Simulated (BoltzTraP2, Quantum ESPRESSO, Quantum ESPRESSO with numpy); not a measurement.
Entries from a set of simulations; values are calculated unless marked as measured.

```xyz
4
Lattice="4.359 0.000 0.000 0.000 4.359 0.000 0.000 0.000 3.550" Properties=species:S:1:pos:R:3 pbc="T T T" subject="LaN: polar coupling, polarons and model mobilities" method="DFT LDA, scalar-relativistic, plane waves, GBRV ultrasoft pseudopotentials" program="Quantum ESPRESSO 7.5 and Quantum ESPRESSO with numpy post-processing" settings_of_one_run="cutoff 45 Ry, 6×6×6 k-mesh, fixed occupations, acoustic sum rule “simple”, q direction (0, 0, 1)" notes="The continuum model cannot tell whether a carrier traps itself on a few atoms, as holes do in many halides and oxides. These are closed-form models on parabolic, isotropic bands, good for trends. They leave out intervalley, optical deformation and piezoelectric scattering, so where polar coupling is weak the mobilities can be several times too high, for holes up to ten times. Semilocal functionals usually give gaps that are too small, and light masses that are too light along with them. Spin–orbit coupling is left out, which can shift and split bands of the heavier elements." electron_polaron="α = 0.813, binding 53.5 meV, Hellwarth mobility (polar modes) 95 cm²/Vs at 300 K" hole_polaron="α = 0.909, binding 59.9 meV, Hellwarth mobility (polar modes) 59.6 cm²/Vs at 300 K" electron_hydrogenic_level="5.88 meV, effective-mass donor or acceptor, conductivity mass and static constant" electron_bohr_radius="35.1 Å" hole_hydrogenic_level="8.2 meV, effective-mass donor or acceptor, conductivity mass and static constant" hole_bohr_radius="25.1 Å" froehlich_estimate_of_the_gap_shift="-111.7 meV, zero-point, weak-coupling estimate" wannier_exciton_binding="41, 3.42 meV, with eps_inf and with eps_static"
La    2.180    0.000    1.011
La    0.000    2.180    2.539
N     2.180    2.180    0.000
N     0.000    0.000    0.000
```

Wall times in the study that this comes from, which may hold more runs than are used here (LDA, LaN, 4 atoms), on shared hosts:

| program | run | k-mesh | cutoff | dense mesh | hardware | runs | wall time |
| --- | --- | --- | --- | --- | --- | --- | --- |
| Quantum ESPRESSO's pw.x | SCF | 4×4×6 | 45 Ry | – | 4 MPI ranks of Arm Neoverse V2 | 1 | 13 s |
| Quantum ESPRESSO's pw.x | cell relaxation | 6×6×6 | 45 Ry | – | 4 MPI ranks of Arm Neoverse V2 | 1 | 3.4 min |
| Quantum ESPRESSO's pw.x | SCF | 6×6×6 | 45 Ry | – | 4 MPI ranks of Arm Neoverse V2 | 1 | 21 s |
| Quantum ESPRESSO's pw.x | states at fixed density | 14×14×16 | 45 Ry | 14×14×16 | 4 MPI ranks of Arm Neoverse V2 | 1 | 1.7 min |
| Quantum ESPRESSO's pw.x | bands at fixed density | – | 45 Ry | – | 4 MPI ranks of Arm Neoverse V2 | 8 | 3 to 44 s each |
| BoltzTraP2 | BoltzTraP2 interpolation and integration | – | – | 14×14×16 | 4 threads of Arm Neoverse V2 | 1 | 4.6 s |
| Quantum ESPRESSO's pw.x | relaxation of atoms | 4×4×6 | 45 Ry | – | 4 MPI ranks of Arm Neoverse V2 | 4 | 41 to 48 s each |
| Quantum ESPRESSO's ph.x | phonons by linear response | 6×6×6 | 45 Ry | – | 4 MPI ranks of Arm Neoverse V2 | 1 | 7.3 min |
| Quantum ESPRESSO's dynmat.x | zone-centre modes, IR and Raman | 6×6×6 | 45 Ry | – | 1 thread of Arm Neoverse V2 | 3 | 0.47 to 0.48 s each |

Each time is that of one step. Some steps read the files of earlier runs, which need not all be listed here.

[Launcher and loader lines and one remark on files are left out of these logs.]

[Logs are printed without paths, hosts, clocks, repeated set-up lines and the standing remarks that a program may print on its own settings, such as how far it seeks lower states.]

[Hosts, paths, dates, database ids (printed as entryN), source tags and the programs' standing remarks are cut or masked in the printed files.]
